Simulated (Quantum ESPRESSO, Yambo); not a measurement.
A series of runs on CaF2 (Fluorite).

The structure is cubic, space group Fm-3m (No. 225). The conventional cell has a = 5.462 Å, b = 5.462 Å, c = 5.462 Å, α = 90.00°, β = 90.00°, γ = 90.00°. Nearest to Ca lie 8 F at 2.37 Å. Nearest to F lie 4 Ca at 2.37 Å. Farther neighbours and most contacts between anions are not listed.

```
Ca F
1.0
     0.00000    2.73100    2.73100
     2.73100    0.00000    2.73100
     2.73100    2.73100    0.00000
Ca F
1 2
Direct
  0.00000 0.00000 0.00000
  0.25000 0.25000 0.25000
  0.75000 0.75000 0.75000
```

The cell and positions come from the Crystallography Open Database and are kept as given unless a step says otherwise.

Gaps on the mesh. One mesh (4×4×4), Godby-Needs plasmon pole, 181 bands in every cell; hydrostatic strain per length. Fractional positions are the same in all cells. Program: Yambo 5.3.0.

```csv
run,strain (%),PBE gap (eV),G0W0 gap (eV)
-2 %,-2,7.706,10.693
+0 %,0,7.332,10.339
+1 %,1,7.154,10.158
+2 %,2,6.982,9.999
```

Q: Fit the last column against the strain by a parabola and predict the withheld run, -1 % (strain = -1). How good is the prediction?

A parabola y = a + b x + c x² by least squares on 4 rows; the slopes between neighbouring rows, -0.1769, -0.1814 and -0.1587 eV per %, rise and fall, which is numerical noise more than curvature, so slope and curvature are rough.

G0W0: 10.335 −0.1741 x +0.0026 x² eV, with an r.m.s. residual of 0.004 eV. It predicts 10.512 eV; the run gave 10.509 eV, a miss of −0.003 eV, 0 % of the range of the series. The prediction is good.

At zero strain the slopes are −181 (PBE) and −174 (G0W0) meV per %. A change of 1 % in length is 3 % in volume, so the volume deformation potential of this gap is -5.80 eV in G0W0.

Limits: not at the basis limit; coarse k mesh.

Measured cost of this study's runs, whether or not they are used above (PBE, CaF2, 3 atoms, cutoff 72 Ry), all on 4 MPI ranks of Arm Neoverse V1, shared host:

| program | run | k-mesh | bands | screening cutoff | frequencies | runs | wall time |
| --- | --- | --- | --- | --- | --- | --- | --- |
| Quantum ESPRESSO's pw.x | SCF | 6×6×6 | – | – | – | 5 | 4.4 to 6.4 s each |
| Quantum ESPRESSO's pw.x | states at fixed density | 4×4×4 | 181 | – | – | 5 | 11 to 14 s each |
| Yambo | G0W0 | 4×4×4 | 181 | 17 Ry | plasmon pole | 5 | – |

Each time is that of one step. Some steps read the files of earlier runs, which need not all be listed here.

[Paths, hosts, dates, memory and timing lines, banners, echoed tables and standing remarks are left out of the program output.]

[Logs are printed without paths, hosts, clocks, repeated set-up lines and the standing remarks that a program may print on its own settings, such as how far it seeks lower states.]

[Runs of the session that timed out or met a known fault of the program may be left out.]

[Hosts, paths, dates, database ids (printed as entryN), source tags and the programs' standing remarks are cut or masked in the printed files.]

[This study's Quantum ESPRESSO runs used version 7.5.]
